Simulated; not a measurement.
# Screened on-site repulsion U and Hund's J of the vanadium d shell in VBr₂O

## Why a partly screened interaction

With one formula unit in the cell, VBr₂O has an odd number of valence electrons. A non-magnetic band calculation must therefore leave a band partly filled, here one of V d character. Whether electrons in such bands stay itinerant or localise is usually studied with a Hubbard model, which needs a repulsion $U$ and a Hund exchange $J$. These must contain the screening by all other electrons, but not the screening by the d bands themselves, which the model treats explicitly.

Constrained RPA makes this division. The polarisability is split into transitions inside the target bands and the rest, $P_r$. Only the rest enters $\varepsilon_r=1-vP_r$, and

$$U=\langle\phi\phi|\varepsilon_r^{-1}v|\phi\phi\rangle .$$

Below, $e^2$ stands for $e^2/4\pi\varepsilon_0$.

## From the orbital to an integral over q

The first approximation replaces the crystal by a homogeneous, isotropic medium, so that $\varepsilon_r^{-1}$ depends on $q$ alone. If $f(q)$ is the Fourier transform of $|\phi|^2$,

$$U=\int\frac{d^3q}{(2\pi)^3}\,|f(q)|^2\,\frac{4\pi e^2}{q^2}\,\varepsilon_r^{-1}(q)=\frac{2e^2}{\pi}\int_0^\infty |f(q)|^2\,\varepsilon_r^{-1}(q)\,dq ,$$

because the factor $4\pi q^2$ of the volume element cancels the $1/q^2$ of the Coulomb law.

The second approximation takes the orbital density as a Gaussian, $|f(q)|^2=e^{-\sigma^2q^2}$. Without screening,

$$V_0=\frac{2e^2}{\pi}\int_0^\infty e^{-\sigma^2q^2}dq=\frac{2e^2}{\pi}\,\frac{\sqrt\pi}{2\sigma}=\frac{e^2}{\sqrt\pi\,\sigma}.$$

If $\varepsilon_r^{-1}$ kept its long-wave value at all $q$, it would leave the integral as a factor, giving $U^{(0)}=V_0/\varepsilon_r(0)$. In fact it rises to one at large $q$, so the homogeneous $U$ must lie above $U^{(0)}$.

## A dielectric function with the right limits

For $q\to0$ the function must give $\varepsilon_r(0)$. At intermediate $q$ we use the Thomas-Fermi form $\varepsilon-1=q_{TF}^2/q^2$. With the density of states $3n/2E_F$ at the Fermi energy,

$$q_{TF}^2=4\pi e^2\,\frac{3n}{2E_F}=\frac{4k_F}{\pi a_B},\qquad k_F=(3\pi^2n)^{1/3}.$$

At large $q$ each electron responds as a free particle with excitation energy $\hbar^2q^2/2m_0$. Second-order perturbation theory gives the density response $-2n/(\hbar^2q^2/2m_0)$, hence

$$\varepsilon-1=\frac{4\pi e^2}{q^2}\,\frac{2n}{\hbar^2q^2/2m_0}=\left(\frac{\hbar\omega_p}{\hbar^2q^2/2m_0}\right)^2,\qquad(\hbar\omega_p)^2=8\pi n\,e^2\,\frac{\hbar^2}{2m_0}.$$

The third approximation joins the three limits by adding their reciprocals:

$$\varepsilon_r(q)=1+\left[\frac{1}{\varepsilon_r(0)-1}+\frac{q^2}{q_{TF}^2}+\left(\frac{\hbar^2q^2/2m_0}{\hbar\omega_p}\right)^2\right]^{-1}.$$

## The exchange integral

$J$ is the self-interaction of the overlap density $\phi_m\phi_n$ of two different d orbitals. Orthogonality removes its net charge, so its form factor vanishes at $q=0$. A product of two d functions is even under inversion, which leaves the multipoles $L=2$ and $L=4$. With a Gaussian radial tail, a density $r^L e^{-r^2/2\sigma^2}Y_{LM}$ has $|f|^2\propto q^{2L}e^{-\sigma^2q^2}$. Setting the logarithmic derivative $2L/q-2\sigma^2q$ to zero puts the maximum at

$$q=\sqrt L\,/\sigma .$$

With $q_J=1/\sigma$ as the unit, the maxima lie at $\sqrt2\,q_J$ and $2q_J$. For a one-point estimate we take the upper one, $J^{(1)}=J_0\,\varepsilon_r^{-1}(2q_J)$.

## Numbers for VBr₂O

| quantity | symbol | value | unit | origin |
| --- | --- | --- | --- | --- |
| volume of the cell | $V$ | 86.85 | Å³ | from the cell |
| valence electrons in the cell: 1 V × 5 + 2 Br × 7 + 1 O × 6 | $N$ | 25 | – | counted from the periodic table |
| bare on-site repulsion, mean over the orbitals of the metal shell | $V_0$ | 14.39 | eV | computed [1] |
| bare Hund exchange | $J_0$ | 0.461 | eV | computed [1] |
| long-wave limit of the constrained inverse dielectric function | $\varepsilon_r^{-1}(0)$ | 0.156 | – | computed [1] |

[1] Computed: unnamed code, constrained RPA on LDA, plane waves, PAW.

Constants: $\hbar^2/2m_0$ = 3.81 eV Å²; $e^2/4\pi\varepsilon_0$ = 14.4 eV Å; $a_B$ = 0.52918 Å.

The electron density and plasma energy are

$$n=\frac{25}{86.85\ \text{Å}^3}=0.2879\ \text{Å}^{-3},$$

$$\hbar\omega_p=\sqrt{8\pi\times0.2879\ \text{Å}^{-3}\times14.4\ \text{eV Å}\times3.81\ \text{eV Å}^2}=19.92\ \text{eV}.$$

The bare repulsion fixes the width of the orbital:

$$\sigma=\frac{14.4\ \text{eV Å}}{\sqrt\pi\times14.39\ \text{eV}}=0.5646\ \text{Å}.$$

The long-wave dielectric constant is $\varepsilon_r(0)=1/0.156=6.41$, and simple division gives

$$U^{(0)}=14.39\ \text{eV}\times0.156=2.24\ \text{eV}.$$

For the wavenumber-dependent model we also need

$$q_{TF}=\sqrt{\frac{4\,(3\pi^2\times0.2879\ \text{Å}^{-3})^{1/3}}{\pi\times0.52918\ \text{Å}}}=2.217\ \text{Å}^{-1}.$$

The integral is done by the midpoint rule. Starting from q = 0, nine intervals of 0.5 Å⁻¹ are taken, and both factors are evaluated at the centre of each; beyond them the form factor is negligible.

form factor and single-pole inverse dielectric function at the centres of intervals of 0.5 1/Å (from the two formulas):

| q (1/Å) | exp(−σ²q²) | 1/ε(q) | product |
| --- | --- | --- | --- |
| 0.25 | 0.980 | 0.165 | 0.162 |
| 0.75 | 0.836 | 0.237 | 0.198 |
| 1.25 | 0.608 | 0.372 | 0.226 |
| 1.75 | 0.377 | 0.535 | 0.202 |
| 2.25 | 0.199 | 0.683 | 0.136 |
| 2.75 | 0.0898 | 0.792 | 0.0711 |
| 3.25 | 0.0345 | 0.865 | 0.0298 |
| 3.75 | 0.0113 | 0.911 | 0.0103 |
| 4.25 | 0.00316 | 0.940 | 0.00297 |

The products add up to 1.04, so that

$$U^{(1)}=\frac{2\times14.4\ \text{eV Å}}{\pi}\times1.04\times0.5\ \text{Å}^{-1}=4.77\ \text{eV}.$$

For the exchange, $q_J=1/(0.5646\ \text{Å})=1.77\ \text{Å}^{-1}$. At $2q_J$ the first two terms of the bracket are

$$\frac{1}{6.41-1}+\left(\frac{2\times1.77}{2.217}\right)^2=2.734,$$

and the third is

$$\left(\frac{3.81\times(2\times1.77)^2}{19.92}\right)^2=5.745.$$

Therefore

$$J^{(1)}=\frac{0.461\ \text{eV}}{1+1/(2.734+5.745)}=0.41\ \text{eV}.$$

| quantity | by hand | reference | unit | hand value less reference |
| --- | --- | --- | --- | --- |
| simple division, against the constrained-RPA U | 2.24 | 2.38 (a) | eV | −0.14 (−5.9 %) |
| homogeneous model, against the same | 4.77 | 2.38 (a) | eV | +2.39 (+100 %) |
| J, against the constrained-RPA J | 0.41 | 0.33 (a) | eV | +0.0800 (+24 %) |

(a) Full calculation, as in [1].

## What the comparison says about VBr₂O

The reference is itself a calculation, constrained RPA on LDA bands, and belongs to its choice of orbitals and energy window. It reduces the repulsion by a factor of about six, to 2.38 eV, while $J$ keeps roughly 70 % of its bare value.

Simple division comes within 6 % of the computed $U$, but this is not independent success. Both of its inputs come from the reference calculation, and two large errors nearly cancel. Letting the screening fade with $q$ raises the estimate by roughly 2.5 eV, as the two model values show. The full calculation nevertheless lies close to simple division, which points to screening that is not spread evenly over the cell.

A higher electron density around vanadium is not enough to explain this. VBr₂O is known as a layered compound, and the cell average includes the space between layers, but $q_{TF}^2$ grows only as $n^{1/3}$. Near $q=1.25$ Å⁻¹, where the integrand is largest, the Thomas-Fermi term is about 0.3 and the long-wave term about 0.2. With the long-wave term kept as it is, a tenfold density would only halve the Thomas-Fermi term, and the screening would still fade markedly.

The likelier cause, argued here from the bonding, is the place where the screening charge sits. The O and Br p bands contain some V d character. Transitions from them into the d bands, which $\varepsilon_r$ retains, move charge on and off the vanadium site itself. This screens at short range in a way that the homogeneous electron-gas model leaves out.

The same picture explains why $J$ is spared. Charge that gathers evenly around the site lowers the repulsion of a net charge, but has no quadrupole with which to act on an overlap density. What remains is screening at large $q$, where the electrons respond weakly.

The estimate of $J$ is too high by 0.08 eV, and the choice of wavenumber can account for most of that. The quadrupole maximum lies near 2.5 Å⁻¹, between the tabulated inverse dielectric functions 0.683 and 0.792, a range that includes the computed ratio of $J$ to $J_0$. This match should not be pressed: the $L=4$ part would raise $J$ again, and any uneven part of the local screening would lower it.

Both interactions are static values for low-energy models. At energies above the plasmon the other electrons can no longer follow, and $U$ returns towards $V_0$.

Cost of the run (SCF and constrained RPA, LDA, VBr2O, 4 atoms, k-mesh 6×6×4, cutoff 420 eV, screening k-mesh 6×6×4): 18 min of wall time on 4 threads of Intel Xeon 6975P-C (Granite Rapids), shared host.

[Starting structures of one or more of these runs were taken from the Materials Project.]
